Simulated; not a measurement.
# KMgF3: what the settings do to the optical spectrum

Settings are changed, step by step, from a base run on KMgF3.

Main program and level: unnamed code; DFT, r2SCAN, plane-wave PAW, default files, scalar-relativistic, independent-particle optical response without local fields.

This is a report of a sequence of runs, with most program output left out.

### Step 1. The starting structure

Symmetry: Pm-3m, No. 221, cubic system. The conventional cell has a = 3.986 Å, b = 3.986 Å, c = 3.986 Å, α = 90.00°, β = 90.00°, γ = 90.00°. Nearest to K lie 12 F at 2.82 Å. Nearest to Mg lie 6 F at 1.99 Å. Nearest to F lie 2 Mg at 1.99 Å and 4 K at 2.82 Å. Farther neighbours and most contacts between anions are not listed.

### Step 2. Spectrum

With the density converged, the vertical transitions are summed over the zone.

The input, input.yaml:

```yaml
crystal:
  lattice:
    - [3.9859, 0.0, 0.0]
    - [0.0, 3.9859, 0.0]
    - [0.0, 0.0, 3.9859]
  atoms:
    - { symbol: K, position: [0.5, 0.5, 0.5] }
    - { symbol: Mg, position: [0.0, 0.0, 0.0] }
    - { symbol: F, position: [0.0, 0.0, 0.5] }
    - { symbol: F, position: [0.0, 0.5, 0.0] }
    - { symbol: F, position: [0.5, 0.0, 0.0] }
kpoints:
  mp_grid: { grid: [6, 6, 6] }
scf:
  occupations: { method: fixed }
hamiltonian:
  xc: r2scan
  pseudopotentials: { kind: paw }
output:
  optics:
    e_range: [0, 14]
    de: 0.05
    sigma: 0.1
    nscf_kmesh: { grid: [6, 6, 6] }
    bands: { spectra_wanted_up_to: 14 }
```

The run is started by

```bash
$ dft run input.yaml --threads 4 --pin off --max-ram 8192MiB --backend cpu --events-out ev --progress --plain --runs-dir out
```

Elapsed: 24 s, on 4 threads of Intel Xeon at 2.50GHz (Skylake/Cascade Lake), shared host; peak memory 0.83 GiB; 84 s of CPU time.

This step gave:

| Item | Value |
| --- | --- |
| electronic dielectric constant ε∞, mean over x, y and z (by symmetry where fewer were run) | 2.062 |
| absorption onset, first axis (α over 10⁴ cm⁻¹, or the direct gap if that lies higher) | 8.583 eV |
| main peak of Im epsilon, first axis | 12.40 eV |
| least direct gap on the mesh | 8.583 eV |
| bands summed | 39 |
| spectra valid up to | 25.18 eV |
| program's estimate of the k-sum error in Im epsilon | 0.09 % |
| electrons in the f-sum | 15.26 |

Im ε, any direction against photon energy; read off at these points:

photon energy (eV), Im ε, any direction and a bar:
```
     8.00       0.00 
     8.50       0.01 
     9.00       0.30 ###
     9.50       0.43 #####
    10.00       0.52 ######
    10.50       0.60 #######
    11.00       0.69 ########
    11.50       1.27 ##############
    12.00       2.00 ######################
    12.40       2.74 ##############################
    12.50       2.61 #############################
    13.00       1.15 #############
    13.50       1.01 ###########
    14.00       1.57 #################
```

The Im ε, any direction has its highest peak at 12.4 eV. 

### Step 3. Scissors of 0.4 eV

The gap is opened by hand; the transitions move up and the static response falls.

input.yaml: that of step 2 with these lines changed.

```diff
@@ -23,2 +23,3 @@
     sigma: 0.1
+    scissors: 0.4
     nscf_kmesh: { grid: [6, 6, 6] }
```

The job ended after 24 s (4 threads; peak memory 0.82 GiB).

Read-outs, printed or worked out from the files:

- electronic dielectric constant ε∞, mean over x, y and z (by symmetry where fewer were run): 2.040
- absorption onset, first axis (α over 10⁴ cm⁻¹, or the direct gap if that lies higher): 8.983 eV
- main peak of Im epsilon, first axis: 12.80 eV
- least direct gap on the mesh: 8.983 eV
- bands summed: 38
- spectra valid up to: 24.87 eV
- program's estimate of the k-sum error in Im epsilon: 0.1 %
- electrons in the f-sum: 14.92

The runs together. Im ε against photon energy; read off at these points:

```
photon energy (eV)  base run  scissors of 0.4 eV
              8.00         0                   0
              8.50   0.00981                   0
              9.00     0.304              0.0675
              9.50     0.430               0.335
             10.00     0.517               0.449
             10.50     0.596               0.533
             11.00     0.691               0.612
             11.50      1.27               0.716
             12.00      2.00                1.68
             12.40      2.74                2.00
             12.50      2.61                2.20
             12.80      1.65                2.74
             13.00      1.15                2.41
             13.50      1.01                1.12
             14.00      1.57                1.04
```

ε∞ goes from 2.06 to 2.04, the least direct gap goes from 8.58 to 8.98 eV, the onset goes from 8.58 to 8.98 eV and the main peak goes from 12.4 to 12.8 eV, at about the same cost.

### Step 4. Scissors of 0.8 eV

input.yaml: that of step 3 with these lines changed.

```diff
@@ -23,3 +23,3 @@
     sigma: 0.1
-    scissors: 0.4
+    scissors: 0.8
     nscf_kmesh: { grid: [6, 6, 6] }
```

Run time: 25 s. Hardware: 4 threads; peak memory 0.83 GiB.

Read-outs, printed or worked out from the files:

| Item | Value |
| --- | --- |
| electronic dielectric constant ε∞, mean over x, y and z (by symmetry where fewer were run) | 2.018 |
| absorption onset, first axis (α over 10⁴ cm⁻¹, or the direct gap if that lies higher) | 9.383 eV |
| main peak of Im epsilon, first axis | 13.20 eV |
| least direct gap on the mesh | 9.383 eV |
| spectra valid up to | 25.27 eV |

The runs together. Im ε against photon energy; read off at these points:

```
photon energy (eV)  base run  scissors of 0.8 eV
              8.00         0                   0
              8.50   0.00981                   0
              9.00     0.304                   0
              9.50     0.430               0.157
             10.00     0.517               0.362
             10.50     0.596               0.467
             11.00     0.691               0.548
             11.50      1.27               0.630
             12.00      2.00               0.749
             12.40      2.74                1.68
             12.50      2.61                1.98
             13.00      1.15                2.45
             13.20     0.991                2.74
             13.50      1.01                2.09
             14.00      1.57               0.991
```

ε∞ goes from 2.06 to 2.02, the least direct gap goes from 8.58 to 9.38 eV and the onset goes from 8.58 to 9.38 eV, at about the same cost.

### Step 5. Scissors of 1.2 eV

A scissors shift moves all empty bands up rigidly, as a cheap stand-in for the quasiparticle correction.

input.yaml: that of step 4 with these lines changed.

```diff
@@ -23,3 +23,3 @@
     sigma: 0.1
-    scissors: 0.8
+    scissors: 1.2
     nscf_kmesh: { grid: [6, 6, 6] }
```

It took 23 s on 4 threads; peak memory 0.81 GiB.

Numbers from this step:

* electronic dielectric constant ε∞, mean over x, y and z (by symmetry where fewer were run): 1.995
* absorption onset, first axis (α over 10⁴ cm⁻¹, or the direct gap if that lies higher): 9.783 eV
* main peak of Im epsilon, first axis: 13.60 eV
* least direct gap on the mesh: 9.783 eV
* bands summed: 37
* spectra valid up to: 24.92 eV
* program's estimate of the k-sum error in Im epsilon: 0.11 %
* electrons in the f-sum: 14.44

The Im ε has structure finer than the step of the table below, so its rows give means over 0.5 eV, whole bins alone (the curve runs from 0 to 14 eV). Peaks (eV: height): base run 12.40: 2.74; scissors of 1.2 eV 13.60: 2.74.

The runs together. Im ε against photon energy; means over each step:

```
photon energy (eV)  base run  scissors of 1.2 eV
               8.0         0                   0
               8.5    0.0478                   0
               9.0     0.297                   0
               9.5     0.428             0.00276
              10.0     0.517               0.203
              10.5     0.596               0.384
              11.0     0.695               0.484
              11.5      1.34               0.564
              12.0      2.14               0.650
              12.5      2.49               0.903
              13.0      1.25                1.94
              13.5     0.991                2.52
```

ε∞ goes from 2.06 to 2.00, the least direct gap goes from 8.58 to 9.78 eV and the onset goes from 8.58 to 9.78 eV, at about the same cost.

### Step 6. Scissors of 1.6 eV

input.yaml: that of step 5 with these lines changed.

```diff
@@ -23,3 +23,3 @@
     sigma: 0.1
-    scissors: 1.2
+    scissors: 1.6
     nscf_kmesh: { grid: [6, 6, 6] }
```

Run time: 21 s. Hardware: 4 threads; peak memory 0.82 GiB.

Read-outs, printed or worked out from the files:

| Item | Value |
| --- | --- |
| electronic dielectric constant ε∞, mean over x, y and z (by symmetry where fewer were run) | 1.975 |
| absorption onset, first axis (α over 10⁴ cm⁻¹, or the direct gap if that lies higher) | 10.18 eV |
| least direct gap on the mesh | 10.18 eV |
| bands summed | 36 |
| spectra valid up to | 25.05 eV |
| program's estimate of the k-sum error in Im epsilon | 0.12 % |
| electrons in the f-sum | 13.99 |

The runs together. The Im ε by photon energy; read off at these points:

```
photon energy (eV)  base run  scissors of 1.6 eV
              8.00         0                   0
              8.50   0.00981                   0
              9.00     0.304                   0
              9.50     0.430                   0
             10.00     0.517              3.1e-4
             10.50     0.596               0.267
             11.00     0.691               0.409
             11.50      1.27               0.501
             12.00      2.00               0.580
             12.40      2.74               0.649
             12.50      2.61               0.669
             13.00      1.15               0.950
             13.50      1.01                1.99
             14.00      1.57                2.74
```

ε∞ goes from 2.06 to 1.97, the least direct gap goes from 8.58 to 10.2 eV and the onset goes from 8.58 to 10.2 eV, at about the same cost.

### Step 7. Scissors of 2 eV

input.yaml: that of step 6 with these lines changed.

```diff
@@ -23,3 +23,3 @@
     sigma: 0.1
-    scissors: 1.6
+    scissors: 2.0
     nscf_kmesh: { grid: [6, 6, 6] }
```

Run time: 22 s. Hardware: 4 threads; peak memory 0.8 GiB.

This step gave:

| Quantity | Value |
| --- | --- |
| electronic dielectric constant ε∞, mean over x, y and z (by symmetry where fewer were run) | 1.956 |
| absorption onset, first axis (α over 10⁴ cm⁻¹, or the direct gap if that lies higher) | 10.58 eV |
| least direct gap on the mesh | 10.58 eV |
| spectra valid up to | 25.45 eV |

The runs together. Table of Im ε by photon energy; read off at these points:

```
photon energy (eV)  base run  scissors of 2 eV
              8.00         0                 0
              8.50   0.00981                 0
              9.00     0.304                 0
              9.50     0.430                 0
             10.00     0.517                 0
             10.50     0.596           0.00982
             11.00     0.691             0.304
             11.50      1.27             0.430
             12.00      2.00             0.517
             12.40      2.74             0.580
             12.50      2.61             0.596
             13.00      1.15             0.691
             13.50      1.01              1.27
             14.00      1.57              2.00
```

ε∞ goes from 2.06 to 1.96, the least direct gap goes from 8.58 to 10.6 eV and the onset goes from 8.58 to 10.6 eV, at about the same cost.

### Step 8. Runs side by side

Times are for 4 threads of Intel Xeon at 2.50GHz (Skylake/Cascade Lake), shared host. The runs compared:

```
no.                 run  absorption onset, first axis (α over 10⁴ cm⁻¹, or the direct gap if that lies higher) (eV)  electronic dielectric constant ε∞, mean over x, y and z (by symmetry where fewer were run)  time  memory (GiB)
  1            spectrum                                                                                       8.583                                                                                       2.062  24 s          0.83
  2  scissors of 0.4 eV                                                                                       8.983                                                                                       2.040  24 s          0.82
  3  scissors of 0.8 eV                                                                                       9.383                                                                                       2.018  25 s          0.83
  4  scissors of 1.2 eV                                                                                       9.783                                                                                       1.995  23 s          0.81
  5  scissors of 1.6 eV                                                                                       10.18                                                                                       1.975  21 s          0.82
  6    scissors of 2 eV                                                                                       10.58                                                                                       1.956  22 s          0.80
```

### Step 9. Summary of results

```json
{"electronic dielectric constant ε∞, mean over x, y and z (by symmetry where fewer were run) (independent particles)": "2.06", "absorption onset, first axis (α over 10⁴ cm⁻¹, or the direct gap if that lies higher)": "8.58 eV", "main peak of Im epsilon, first axis": "12.4 eV"}
```

In words: ε∞ moves most in “scissors of 2 eV” (-5 %), “scissors of 1.6 eV” (-4 %) and “scissors of 1.2 eV” (-3 %). Absorption passes 10⁴ cm⁻¹ from the direct gap on, 8.58 eV, in the ultraviolet, so the visible is passed. Across the runs of step 8 the absorption onset, first axis (α over 10⁴ cm⁻¹, or the direct gap if that lies higher) runs from 8.58 eV (spectrum) to 10.6 eV (scissors of 2 eV). Excitons and phonon-assisted transitions are missing, and so are local fields; r2SCAN gaps are as a rule too small, which pulls the onset down and ε∞ up. In the base run ε includes the program's bounded estimate of what the bands above those summed add.

[Logs are printed without paths, hosts, clocks, repeated set-up lines and the standing remarks that a program may print on its own settings, such as how far it seeks lower states.]

[Hosts, paths, dates, database ids (printed as entryN), source tags and the programs' standing remarks are cut or masked in the printed files.]
